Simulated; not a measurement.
# The self-interstitial Si_i (6-fold void) in SiO2 (P3_221) at charge 0, part 2 of 2

Aim: the structure, spin and electronic states of Si_i (6-fold void) in SiO2 (P3_221) with charge 0. The model is a cell of 72 host atoms with 1 Si put in.

Plane-wave PAW DFT, PBEsol, HSE06 and PBE0; relaxation and single points of a defect supercell.

So far. Step 2 (Relaxing the atoms, PBEsol): Among the atoms that came to bonding distance: Si47–Si73 2.40 Å (from 2.85).

**3. Geometry, HSE06**

Level of this step: plane-wave PAW DFT, HSE06; relaxation of all atoms of a supercell; PAW set soft_1.

A change of functional changes the forces, most of all where a carrier localises, so the structure is relaxed again under HSE06.

The sampling is now the zone centre alone.

q0.hrelax/input.yaml reads:

```yaml
crystal:
  checkpoint: "../q0.relax.run"
  host: checkpoint
basis:
  ecutwfc: 420
  xc_grid: 2
hamiltonian:
  xc: hse06
  pseudopotentials: { kind: paw, paw: { folder: soft_1 } }
kpoints:
  mp_grid: { grid: [1, 1, 1] }
scf:
  occupations: { method: fixed }
  max_iter: 100
output:
  forces: true
  charged_corrections:
    epsilon: [2.49, 2.49, 2.52]
    static_epsilon: [4.63, 4.63, 4.85]
    defect_position: [0.463281, 0.173531, 0.405135]
relax:
  f_tol: 0.03
  max_steps: 40
  escape_saddle: false
checkpoint:
  read: "../q0.relax.run"
  write: "../q0.hrelax.run"
  compress: false
  write_wavefunctions: true
  write_every: 100000
```

On the command line:

```console
dft run input.yaml --threads 8 --pin off --max-ram 18841MiB --backend cpu --events-out ev --progress --plain --runs-dir out
```

Numbers of over 12 decimals in the logs are rounded to 6 here.

What it wrote:

```text
[...]
Warning: checkpoint.read: hamiltonian.xc differs: saved pbesol, current hse06; the SCF iterates under this deck's functional from the saved state
crystal.checkpoint: the structure is that of <dir>, a `relax` run, at its step 12: its result, under pbesol at a charge of 0 e; 73 atoms read, 0 with a starting moment; this deck's functional is hse06; crystal.structure_sha256 for this input is
exact exchange: scf.exx.singularity resolves to wigner_seitz, which cuts the screened interaction at the faces of the exchange supercell's Wigner-Seitz cell, so that each pair interacts once, at the shortest of its separations (the periodic images that this [...]
[...]
davidson cushion auto → on  (no smearing: the cushion is to keep the highest requested band from converging to the state above it; pin scf.eigensolver.cushion to override)
Crystal: 73 atoms, lattice volume = 923.038 Å³
Basis set: ecut = 420 eV, 18049 PW (Γ), exchange–correlation on 144×144×150 points (8 copies of the dense FFT grid, shifted against one another)
Bands: 267, of which v1, the nominal top of the filled ones, is band 194 counted from 1 (193 counted from 0)
Symmetry: 1 space group operations
[...]
k-points: 1
[...]
iter 1 solved again at ethr=2.56e-4 eV; its pass at ethr=1.00e-1 eV (dr2=9.95e-1 eV) is discarded
[...]
SCF iter   9: F=-43207.731290 eV  HF=-43207.731290 eV  |F-HF|=6.77e-9  |Δ(HF+E_count)|=   1.81e-8  Δρ=1.40e-6  dr2=8.38e-9  ethr=3.66e-11  ⟨swp⟩=4.0  Hψ=698  notcnv=0
SCF 1 converged in 9 iterations: F = -43207.731290 eV  dr2 = 8.38e-9
[...]
Exchange kernel: α = 0.2500, screened, ω = 0.2079 Å⁻¹, Wigner–Seitz truncation, v(0) = 894.8054 eV·Å³, q-mesh 1×1×1, nearest image of the exchange supercell L = 9.90 Å, pair-density grid 45×45×54, without the augmentation charges, whose exchange is taken in [...]
Frozen-core exchange: fock
[...]
SCF iter   6: F=-43215.876263 eV  HF=-43215.876291 eV  |F-HF|=2.74e-5  |Δ(HF+E_count)|=   1.36e-4  Δρ=6.23e-5  dr2=4.62e-5  ethr=8.00e-8  ⟨swp⟩=4.0  Hψ=827  notcnv=0
SCF 2 stopped early in 6 iterations: F = -43215.876263 eV  dr2 = 4.62e-5
  Residual-converged pass: ⟨swp⟩=5.0  Hψ=856  notcnv=0  max |occ|·‖R‖ = 5.3e-6 eV (tolerance 6.7e-6 eV)  dr2=4.76e-5  dr2_onsite=1.16e-6  max |Δocc| = 0.0e0
hybrid outer 1: dexx = +1.425e-1 eV, tail = 2.14e-4 eV
SCF iter   1: F=—  HF=-43215.875150 eV  |F-HF|=—  |Δ(HF+E_count)|=         —  Δρ=3.76e-5  dr2=8.91e-6  ethr=2.76e-7  ⟨swp⟩=7.0  Hψ=656  notcnv=0
[...]
SCF iter   4: F=-43215.875155 eV  HF=-43215.875155 eV  |F-HF|=1.91e-9  |Δ(HF+E_count)|=   3.22e-7  Δρ=2.94e-6  dr2=2.87e-8  ethr=2.04e-10  ⟨swp⟩=4.0  Hψ=806  notcnv=0
SCF 3 converged in 4 iterations: F = -43215.875155 eV  dr2 = 2.87e-8
[...]
hybrid outer 2: dexx = +3.800e-6 eV, tail = 8.90e-8 eV, Δε = 1.36e-3 eV (about 3.00e-5 eV left of the loop's levels), ΔF = 2.91e-3 eV/Å (tail 5.30e-4)
relax step   1: F+E_penalty+E_count = -43215.87515492 eV  Δ(F+E_penalty+E_count) = +0.000e0 eV  max|allowed force component| = 3.543e-1 eV/Å  Δτ_max = 0.0000 Å  (19 SCF iters, accepted)
[...]
relax step   2: F+E_penalty+E_count = -43215.94742527 eV  Δ(F+E_penalty+E_count) = -7.227e-2 eV  max|allowed force component| = 2.255e-1 eV/Å  Δτ_max = 0.0154 Å  (8 SCF iters, dr2 threshold 7.84e-6 eV, accepted)
relax step   3: F+E_penalty+E_count = -43215.52297336 eV  Δ(F+E_penalty+E_count) = +4.245e-1 eV  max|allowed force component| = 1.788e0 eV/Å  Δτ_max = 0.2000 Å  (13 SCF iters, dr2 threshold 3.18e-6 eV, rejected (line search))
relax step   4: F+E_penalty+E_count = -43216.01823197 eV  Δ(F+E_penalty+E_count) = -7.081e-2 eV  max|allowed force component| = 4.535e-1 eV/Å  Δτ_max = 0.0977 Å  (15 SCF iters, accepted)
relax step   5: F+E_penalty+E_count = -43216.06533711 eV  Δ(F+E_penalty+E_count) = -4.711e-2 eV  max|allowed force component| = 2.037e-1 eV/Å  Δτ_max = 0.1000 Å  (12 SCF iters, dr2 threshold 8.33e-5 eV, accepted)
relax step   6: F+E_penalty+E_count = -43216.05633214 eV  Δ(F+E_penalty+E_count) = +9.005e-3 eV  max|allowed force component| = 3.336e-1 eV/Å  Δτ_max = 0.1317 Å  (14 SCF iters, dr2 threshold 8.37e-6 eV, rejected (line search))
relax step   7: F+E_penalty+E_count = -43216.08028870 eV  Δ(F+E_penalty+E_count) = -1.495e-2 eV  max|allowed force component| = 1.872e-1 eV/Å  Δτ_max = 0.0568 Å  (15 SCF iters, accepted)
relax step   8: F+E_penalty+E_count = -43216.08532566 eV  Δ(F+E_penalty+E_count) = -5.037e-3 eV  max|allowed force component| = 7.451e-2 eV/Å  Δτ_max = 0.0750 Å  (12 SCF iters, dr2 threshold 7.07e-6 eV, accepted)
[...]
relax step   9: F+E_penalty+E_count = -43216.08747244 eV  Δ(F+E_penalty+E_count) = -2.147e-3 eV  max|allowed force component| = 2.169e-2 eV/Å  Δτ_max = 0.0262 Å  (12 SCF iters, accepted)
hybrid SCF converged: 2 outer / 12 inner (+0 warm-up), last move |dexx| = 7.77e-6 eV, tail = 1.57e-7 eV
Stability not checked: this state was not tested for a lower state beside it, because the functional holds exact exchange (a hybrid, or Hartree-Fock), whose exchange loop this test does not read (fock_operator; see scf.lower_state_search)
Free energy (F): -43216.087472 eV
[...]
Internal energy: -43216.087472 eV  (E = F + TS)
E sigma→0 (E₀):  -43216.087472 eV
Fermi energy:    4.842447 eV
[...]
--- Forces (eV/Å), atoms counted from 1 ---
  atom   1  Si     0.00151015    -0.00479882     0.00164161
  atom   2  Si     0.00150073     0.00025321    -0.00244807
  atom   3  Si    -0.00089703     0.00666729    -0.00139396
  [... 3 atoms left out ...]
  atom   7  O     -0.00115774    -0.00448307     0.00378496
  [... 1 atom left out ...]
  atom   9  O      0.00905339     0.00062910     0.00282239
  [... 1 atom left out ...]
  atom  11  Si    -0.01043282    -0.00613890     0.00145459
  [... 5 atoms left out ...]
  atom  17  O      0.00698640    -0.00010048    -0.00760710
  [... 5 atoms left out ...]
  atom  23  O     -0.00171764     0.00694362    -0.01237995
  [... 13 atoms left out ...]
  atom  37  Si    -0.00519016     0.00957092     0.00067691
  [... 2 atoms left out ...]
  atom  40  O      0.00560020     0.00275255    -0.00141312
  [... 6 atoms left out ...]
  atom  47  Si    -0.00278519    -0.00206500    -0.01235570
  [... 25 atoms left out ...]
  atom  73  Si     0.02170670     0.01016314    -0.01495440
  max |Σ_I F_I| component: 1.05e-3 eV/Å
--- Band table (eV) ---
[...]
guard bands above this table: 25 of the run's 267 bands. The solve was not asked for them (output.publish_guard_bands: true or output.eigenvalues: true publishes all)
--- Relaxed structure (9 steps of the walk, 7 accepted, 0 SCFs on fresh bases) ---
  F+E_penalty+E_count = -43216.08747244 eV   max|allowed force component| = 2.169e-2 eV/Å
  atoms:
    - { symbol: Si, position: [-0.005918, 0.230486, 0.162075] }
    - { symbol: Si, position: [0.265477, 0.275133, -0.003880] }
    - { symbol: Si, position: [0.246031, 0.007387, 0.336071] }
    [... 3 atoms left out ...]
    - { symbol: O, position: [0.166641, 0.097383, 0.412585] }
    [... 1 atom left out ...]
    - { symbol: O, position: [0.334787, 0.072585, 0.197655] }
    [... 1 atom left out ...]
    - { symbol: Si, position: [0.248869, 0.246063, 0.501054] }
    [... 5 atoms left out ...]
    - { symbol: O, position: [0.424650, 0.268669, 0.550208] }
    [... 5 atoms left out ...]
    - { symbol: O, position: [0.273571, 0.889852, 0.426550] }
    [... 13 atoms left out ...]
    - { symbol: Si, position: [0.485417, 0.230965, 0.154750] }
    [... 2 atoms left out ...]
    - { symbol: O, position: [0.573943, 0.343710, 0.282585] }
    [... 6 atoms left out ...]
    - { symbol: Si, position: [0.752700, 0.261044, 0.496252] }
    [... 25 atoms left out ...]
    - { symbol: Si, position: [0.499207, 0.197131, 0.416420] }
```

The job ended after 6.8 min (8 threads of Arm Neoverse V2, shared host; peak memory 2.2 GiB; 52 min of CPU time).

Step by step:

```csv
step,energy less that of the first step (eV),largest force component (eV/Å)
1,0.0000,0.3543
2,-0.0723,0.2255
3,0.3522,1.7879
4,-0.1431,0.4535
5,-0.1902,0.2037
6,-0.1812,0.3336
7,-0.2051,0.1872
8,-0.2102,0.0745
9,-0.2123,0.0217
```

Relaxation steps 3, 6 were tried and not accepted.

The atoms that moved most (Å):

```csv
atom,dx,dy,dz,length
O25,0.073,-0.107,0.126,0.181
O23,0.043,-0.109,-0.129,0.174
O43,0.068,-0.089,0.123,0.166
O59,0.057,-0.106,-0.114,0.166
O5,0.082,-0.095,-0.088,0.153
O61,0.036,-0.107,0.076,0.136
O7,0.041,-0.088,0.070,0.119
O41,0.044,-0.080,-0.067,0.113
```

The largest force component ends at 0.0217 eV/Å, within the tolerance of 0.03 eV/Å. The energy fell by 0.21 eV.

Neighbours of Si73 at the end:

```csv
atom,distance (Å)
O17,1.920
O40,1.923
Si47,2.421
Si3,2.421
O43,2.729
O23,2.730
O51,2.797
O9,2.798
```

**4. Single point on the relaxed structure**

This run also reports how far each state near the gap is spread.

q0.hyb/input.yaml reads:

```yaml
crystal:
  checkpoint: "../q0.hrelax.run"
  host: checkpoint
basis:
  ecutwfc: 420
  xc_grid: 2
hamiltonian:
  xc: hse06
  pseudopotentials: { kind: paw, paw: { folder: soft_1 } }
kpoints:
  mp_grid: { grid: [1, 1, 1] }
scf:
  occupations: { method: fermi_dirac, width: 0.01 }
  max_iter: 100
output:
  forces: true
  charged_corrections:
    epsilon: [2.49, 2.49, 2.52]
    static_epsilon: [4.63, 4.63, 4.85]
    defect_position: [0.463281, 0.173531, 0.405135]
  eigenvalues: true
  eigenstates: { localisation: true }
  populations: true
checkpoint:
  read: "../q0.hrelax.run"
  write: "../q0.hyb.run"
  compress: false
  write_wavefunctions: false
  write_every: 100000
```

What it wrote:

```text
[...]
Warning: checkpoint.read: where the exact-exchange loop starts from the saved orbitals it accepts no state on its first cycle, because this run fills its levels by another recipe than the state's run did (scf.occupations, or the total moment that [...]
[...]
Crystal: 73 atoms, lattice volume = 923.038 Å³
Basis set: ecut = 420 eV, 18049 PW (Γ), exchange–correlation on 144×144×150 points (8 copies of the dense FFT grid, shifted against one another)
Bands: 267, of which v1, the nominal top of the filled ones, is band 194 counted from 1 (193 counted from 0)
Symmetry: 1 space group operations
[...]
k-points: 1
[...]
Stability of the state it starts from, as read at its close in the unpolarized treatment: not read, because the functional holds exact exchange (a hybrid, or Hartree-Fock), whose exchange loop this test does not read (fock_operator)
[...]
Frozen-core exchange: fock
[...]
[... 5 atoms left out ...]
  atom  23  O     -0.00301823     0.00716921    -0.01128082
  [... 13 atoms left out ...]
  atom  37  Si    -0.00518413     0.00958558     0.00065215
  [... 2 atoms left out ...]
  atom  40  O      0.00536118     0.00267048    -0.00148028
  [... 6 atoms left out ...]
  atom  47  Si    -0.00277674    -0.00208260    -0.01236012
  [... 25 atoms left out ...]
  atom  73  Si     0.02174244     0.01009695    -0.01493823
  max |Σ_I F_I| component: 4.55e-4 eV/Å
--- Band table (eV) ---
[...]
--- Löwdin populations: 73 sites ---
  site symbol       q [e]
     0     Si      2.1988
     1     Si      2.2024
     2     Si      2.4385
  [... 3 atoms left out ...]
     6      O      6.7690
  [... 1 atom left out ...]
     8      O      6.7769
  [... 1 atom left out ...]
    10     Si      2.2285
  [... 5 atoms left out ...]
    16      O      6.7177
  [... 5 atoms left out ...]
    22      O      6.7987
  [... 13 atoms left out ...]
    36     Si      2.2289
  [... 2 atoms left out ...]
    39      O      6.7178
  [... 6 atoms left out ...]
    46     Si      2.4392
  [... 25 atoms left out ...]
    72     Si      3.5374
  spilling = 0.013915 (of n_electrons = 388.000000)
[key lines of the parts left out:]
Free energy (F): -43216.087473 eV
Fermi energy:    6.800690 eV
```

The job ended after 47 s (8 threads; peak memory 2.3 GiB).

From eigenstates.tsv, first k-point; energies on the run's zero. The participation number counts the atoms that a state is spread over, of 73; bands count from 0.

```csv
spin,band,energy (eV),occupation,participation,largest share on,share
both,188,1.245,2.00,12.2,O22,0.18
both,189,1.325,2.00,21.3,O53,0.12
both,190,1.463,2.00,9.9,O53,0.20
both,191,1.550,2.00,9.1,O22,0.21
both,192,2.655,2.00,6.5,Si73,0.33
both,193,4.843,2.00,5.5,Si73,0.38
both,194,8.759,0.00,9.0,Si73,0.30
both,195,9.286,0.00,32.6,Si73,0.13
both,196,9.543,0.00,7.0,Si73,0.34
both,197,11.017,0.00,41.6,Si73,0.06
both,198,11.104,0.00,49.2,Si73,0.04
```

Under HSE06 at the zone centre alone, the highest filled state is spread over 6 of 73 atoms, and the lowest empty one, 3.92 eV above it, is spread over 9 of 73 atoms.

Valence electrons by atom (Löwdin), nearest atoms first, with the excess over far atoms of the same element, which can also hold differences between inequivalent host sites (the log counts sites from 0):

```csv
atom,distance from the centre (Å),electrons,excess
Si73,0.34,3.537,1.333
O17,1.97,6.718,-0.070
O40,1.99,6.718,-0.070
Si3,2.09,2.439,0.235
O23,2.49,6.799,0.011
O9,2.54,6.777,-0.011
O7,2.64,6.769,-0.019
Si47,2.73,2.439,0.235
```

**5. Single point**

The energy is taken again at one point at (¼, ¼, ¼), on the same structure.

The sampling is now one point at (¼, ¼, ¼).

q0.hybq/input.yaml, as its differences from q0.hyb/input.yaml of step 4:

```diff
@@ -10,3 +10,3 @@
 kpoints:
-  mp_grid: { grid: [1, 1, 1] }
+  mp_grid: { grid: [1, 1, 1], shift: [0.25, 0.25, 0.25] }
 scf:
@@ -21,7 +21,5 @@
   eigenvalues: true
-  eigenstates: { localisation: true }
-  populations: true
 checkpoint:
   read: "../q0.hrelax.run"
-  write: "../q0.hyb.run"
+  write: "../q0.hybq.run"
   compress: false
```

What it wrote:

```text
[...]
Warning: kpoints.mp_grid.shift: disabling space-group detection — at a shift other than 0 and half a step a hybrid functional's run that is held to the crystal's symmetry can end above its lowest state, and by default nothing tells of it, so the full k-mesh [...]
[...]
Crystal: 73 atoms, lattice volume = 923.038 Å³
Basis set: ecut = 420 eV, 18049 PW (Γ), exchange–correlation on 144×144×150 points (8 copies of the dense FFT grid, shifted against one another)
Bands: 267, of which v1, the nominal top of the filled ones, is band 194 counted from 1 (193 counted from 0)
Symmetry: 1 space group operations
k-points: 1
[...]
SCF iter   5: F=-43207.397723 eV  HF=-43207.397799 eV  |F-HF|=7.52e-5  |Δ(HF+E_count)|=   6.89e-4  Δρ=1.46e-4  dr2=1.41e-4  ethr=3.41e-8  ⟨swp⟩=5.0  Hψ=1215  notcnv=0  defer=4
SCF 1 stopped early in 5 iterations: F = -43207.397723 eV  dr2 = 1.41e-4
[...]
Frozen-core exchange: fock
[...]
Internal energy: -43216.119685 eV  (E = F + TS)
E sigma→0 (E₀):  -43216.119685 eV
Fermi energy:    6.827818 eV
[...]
--- Forces (eV/Å), atoms counted from 1 ---
  atom   1  Si     0.00301778    -0.00318851     0.00467946
  atom   2  Si     0.00238695     0.00249404    -0.00172981
  atom   3  Si     0.01813692    -0.01304561     0.00515464
  [... 3 atoms left out ...]
  atom   7  O      0.01449372     0.00743435    -0.01199319
  [... 1 atom left out ...]
  atom   9  O     -0.01742722    -0.00823579     0.02728556
  [... 1 atom left out ...]
  atom  11  Si    -0.02471356     0.00895798     0.01302167
  [... 5 atoms left out ...]
  atom  17  O     -0.00503102     0.00420479    -0.00862279
  [... 5 atoms left out ...]
  atom  23  O     -0.02880993     0.01314971    -0.01563048
  [... 13 atoms left out ...]
  atom  37  Si     0.00310763     0.02141538     0.00063960
  [... 2 atoms left out ...]
  atom  40  O      0.00334578     0.00468769    -0.01530096
  [... 6 atoms left out ...]
  atom  47  Si     0.00029530    -0.01449081    -0.02025217
  [... 25 atoms left out ...]
  atom  73  Si     0.04808145    -0.01760707    -0.01187346
  max |Σ_I F_I| component: 4.88e-4 eV/Å
--- Band table (eV) ---
[...]
[key lines of the parts left out:]
Free energy (F): -43216.119685 eV
```

Wall time 2.3 min (8 threads); peak memory 2.8 GiB; 17 min of CPU time.

Under HSE06 at one point at (¼, ¼, ¼) the largest force component on this structure is 0.05 eV/Å. Filled and empty levels lie 3.99 eV apart.

**6. Single point, PBE0**

PBE0 on the same structure is run to see how far the result rests on the functional; the sampling changes too, to the zone centre alone, so differences hold both changes.

The sampling is now the zone centre alone.

q0.hyb2/input.yaml, as its differences from q0.hybq/input.yaml of step 5:

```diff
@@ -7,6 +7,6 @@
 hamiltonian:
-  xc: hse06
+  xc: pbe0
   pseudopotentials: { kind: paw, paw: { folder: soft_1 } }
 kpoints:
-  mp_grid: { grid: [1, 1, 1], shift: [0.25, 0.25, 0.25] }
+  mp_grid: { grid: [1, 1, 1] }
 scf:
@@ -23,3 +23,3 @@
   read: "../q0.hrelax.run"
-  write: "../q0.hybq.run"
+  write: "../q0.hyb2.run"
   compress: false
```

What it wrote:

```text
[...]
Warning: checkpoint.read: hamiltonian.xc differs: saved hse06, current pbe0; the SCF iterates under this deck's functional from the saved state
[...]
Crystal: 73 atoms, lattice volume = 923.038 Å³
Basis set: ecut = 420 eV, 18049 PW (Γ), exchange–correlation on 144×144×150 points (8 copies of the dense FFT grid, shifted against one another)
Bands: 267, of which v1, the nominal top of the filled ones, is band 194 counted from 1 (193 counted from 0)
Symmetry: 1 space group operations
[...]
k-points: 1
[...]
Frozen-core exchange: fock
[...]
SCF iter   1: F=—  HF=-43224.698483 eV  |F-HF|=—  |Δ(HF+E_count)|=         —  Δρ=4.59e-4  dr2=9.08e-4  ethr=1.57e-8  ⟨swp⟩=18.0  Hψ=1751  notcnv=0
eigensolver tolerance schedule calibrated: the retry pair's looser diagonalisation under-reported the residual by θ = 0.93 (0.14/decade); [...]
[...]
Internal energy: -43224.706423 eV  (E = F + TS)
E sigma→0 (E₀):  -43224.706423 eV
Fermi energy:    6.786795 eV
[...]
--- Forces (eV/Å), atoms counted from 1 ---
  atom   1  Si     0.00224059    -0.00584905     0.00202042
  atom   2  Si     0.00071504     0.00103306    -0.00281915
  atom   3  Si    -0.00348380     0.00368104     0.00031257
  [... 3 atoms left out ...]
  atom   7  O      0.00900102     0.00594135     0.00644125
  [... 1 atom left out ...]
  atom   9  O      0.01196300     0.00863308     0.00542464
  [... 1 atom left out ...]
  atom  11  Si    -0.01961692    -0.00716022     0.00219281
  [... 5 atoms left out ...]
  atom  17  O      0.00617027    -0.00335860    -0.00676586
  [... 5 atoms left out ...]
  atom  23  O     -0.00275949     0.00187267    -0.00808457
  [... 13 atoms left out ...]
  atom  37  Si    -0.00621217     0.00682615    -0.00788753
  [... 2 atoms left out ...]
  atom  40  O      0.00841122     0.00171727    -0.00228722
  [... 6 atoms left out ...]
  atom  47  Si     0.00108326    -0.00133327    -0.01405701
  [... 25 atoms left out ...]
  atom  73  Si     0.02246855     0.00894379    -0.01493157
  max |Σ_I F_I| component: 4.34e-4 eV/Å
--- Band table (eV) ---
[...]
[key lines of the parts left out:]
Free energy (F): -43224.706423 eV
```

Wall time 49 s (8 threads); peak memory 2.3 GiB.

Under PBE0 at the zone centre alone the largest force component on this structure is 0.02 eV/Å. Filled and empty levels lie 4.68 eV apart, against 3.92 eV under HSE06 at the same k-points.

**7. What came out**

```json
{
  "charge": "0",
  "total moment": "none, the run has no spin polarisation",
  "energy gained in the first finished relaxation of this state as set up": "6.38 eV, from the start as set up",
  "largest displacement from the places given at the start (HSE06)": "0.45 Å, counted against the far atoms",
  "neighbours of Si73 (HSE06)": "O 1.92, O 1.92, Si 2.42, Si 2.42, O 2.73, O 2.73 Å",
  "highest filled state at the first k-point": "spread over 6 of 73 atoms",
  "lowest empty state at the first k-point": "3.92 eV above it, spread over 9 of 73 atoms"
}
```

At charge 0 the cell relaxes by 6.38 eV from its start (a figure that depends in part on that start) in its first finished relaxation; after the last one (HSE06) atoms stand up to 0.45 Å from the places given at the start; at the first k-point the highest filled state is spread over 6 of 73 atoms and the lowest empty one lies 3.92 eV above it. The energy fell by 6.383 eV from the randomly displaced start; against the sites as typed, O9 ends farthest off, by 0.44 Å, once the mean shift is taken out. Under HSE06, first to last step the energy falls by 0.212 eV; the largest move, 0.18 Å, is that of O25. What this leaves open: sampling at the zone centre alone can move energies of charged and open-shell states by tenths of an eV or more in cells of this size; the structures are those of HSE06.

[Logs are printed without paths, hosts, clocks, repeated set-up lines and the standing remarks that a program may print on its own settings, such as how far it seeks lower states.]

[Hosts, paths, dates, database ids (printed as entryN), source tags and the programs' standing remarks are cut or masked in the printed files.]

[A defect's name tells the site on which it was built; relaxed atoms can leave that site.]

[For some hosts the program warned that the k-mesh of the response run may be too coarse for force constants and the static dielectric constant; such warnings are not shown here.]
